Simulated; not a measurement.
Consider InP, space group F-43m.

Symmetry: F-43m, No. 216, cubic system. Conventional cell: a = 5.861 Å, b = 5.861 Å, c = 5.861 Å, α = 90.00°, β = 90.00°, γ = 90.00°. Nearest to In lie 4 P at 2.54 Å. P has 4 In at 2.54 Å nearest. Farther neighbours are not listed.

```
In P
1.0
     0.00000    2.93050    2.93050
     2.93050    0.00000    2.93050
     2.93050    2.93050    0.00000
In P
1 1
Cartesian
  0.0000 0.0000 0.0000
  1.4652 1.4652 1.4652
```

Method: DFT LDA, scalar-relativistic, plane waves, PAW. Run with cutoff 420 eV, 10×10×10 k-mesh, Gaussian occupations, smearing width 0.01 eV, band mesh 20×20×20. Semilocal functionals usually give gaps that are too small, and light masses that are too light along with them. Spin–orbit coupling is left out, which can shift and split bands of the heavier elements.

The database entry behind the starting cell differs from later determinations by our own check (0.1 to 0.3 % short, probably kX units), so it need not match the best structure at ambient conditions.

Q: Give the electronic bands at this level of theory.

The 18 valence electrons fill 9 bands exactly, which allows a gap. The path shows a direct gap of 0.48 eV (valence top at Γ, conduction bottom at Γ).

The electronic bands at the labelled points (eV, zero at the Fermi level of the run; v1 is the highest filled band, c1 the lowest empty one):

```
    point     v3     v2     v1    c1    c2    c3    c4
        Γ  -0.24  -0.24  -0.24  0.24  3.72  3.72  3.72
  halfway  -3.67  -1.68  -1.68  2.08  2.74  6.01  6.01
        X  -6.12  -2.60  -2.60  1.36  1.88  8.74  9.17
  halfway  -6.08  -3.04  -2.50  1.64  2.49  7.97  8.33
        U  -5.97  -3.61  -2.21  1.96  4.03  7.12  7.16
jump to K  -5.97  -3.61  -2.21  1.96  4.03  7.12  7.16
  halfway  -4.12  -2.30  -0.82  2.44  4.29  4.63  4.83
        Γ  -0.24  -0.24  -0.24  0.24  3.72  3.72  3.72
  halfway  -3.77  -0.81  -0.81  1.37  4.43  4.43  4.92
        L  -6.08  -1.23  -1.23  1.07  4.46  4.46  6.66
  halfway  -5.90  -3.00  -1.91  2.79  3.80  5.52  6.84
        W  -5.97  -3.25  -3.21  3.94  4.02  5.16  5.80
  halfway  -6.05  -2.94  -2.94  2.30  2.73  7.27  7.33
        X  -6.12  -2.60  -2.60  1.36  1.88  8.74  9.17
```

The electronic bands as a text plot (rows in eV, shown from -6.1 to 3.7 only):

```
    3.5 |++              +         +++++                +  ++
    3.1 |  ++                                          +    +
    2.7 |    +++++     ++   ++++                      +      +
    2.3 |    +++  +        +    +                    +       +++
    1.9 |  ++   ++ ++++ +++      ++                 +         + +
    1.5 |         ++++++           ++      ++++   ++           ++
    1.1 | +                          +   ++    +++
    0.6 |                               +
    0.2 |+                            ++
   -0.2 |*                         ******
   -0.6 | ***                    **  *   ***
   -1.0 | *                   ***  ***  *   ****
   -1.4 |    *              **   **             *****
   -1.8 |  ** **           *             **         ***
   -2.2 |       ***      **     *  **                  *
   -2.6 |    *     ******                  *         *  *     ***
   -3.0 |              **     ** **                   *  *****
   -3.5 |                ** **                         ***
   -3.9 |     **           *                *
   -4.3 |                       *
   -4.7 |       **                           **
   -5.1 |         *           **
   -5.5 |                   **                 *
   -5.9 |          *********                    *****************
         Γ           X  U|K            Γ         L        W     X
```

Measured cost of this study's runs, whether or not they are used above (LDA, InP, 2 atoms, cutoff 420 eV), all on 4 threads of Arm Neoverse V2, shared host:

| run | k-mesh | dense mesh | runs | wall time |
| --- | --- | --- | --- | --- |
| SCF | 6×6×6 | – | 1 | 0.44 s |
| SCF | 10×10×10 | – | 1 | 1.1 s |
| SCF, dense-mesh levels and bands, from a saved state | 10×10×10 | 20×20×20 | 1 | 4.6 s |
| SCF and states at listed k-points, from a saved state | 10×10×10 | – | 1 | 3 s |
| SCF and states at listed k-points | 8×8×8 | – | 4 | 0.94 to 1.6 s each |
| relaxation of atoms and states at listed k-points | 8×8×8 | – | 2 | 3.7 to 3.8 s each |
| DFPT phonons | 10×10×10 | – | 1 | 23 s |

[Launcher and loader lines and one remark on files are left out of these logs.]

[Logs are printed without paths, hosts, clocks, repeated set-up lines and the standing remarks that a program may print on its own settings, such as how far it seeks lower states.]

[Hosts, paths, dates, database ids (printed as entryN), source tags and the programs' standing remarks are cut or masked in the printed files.]
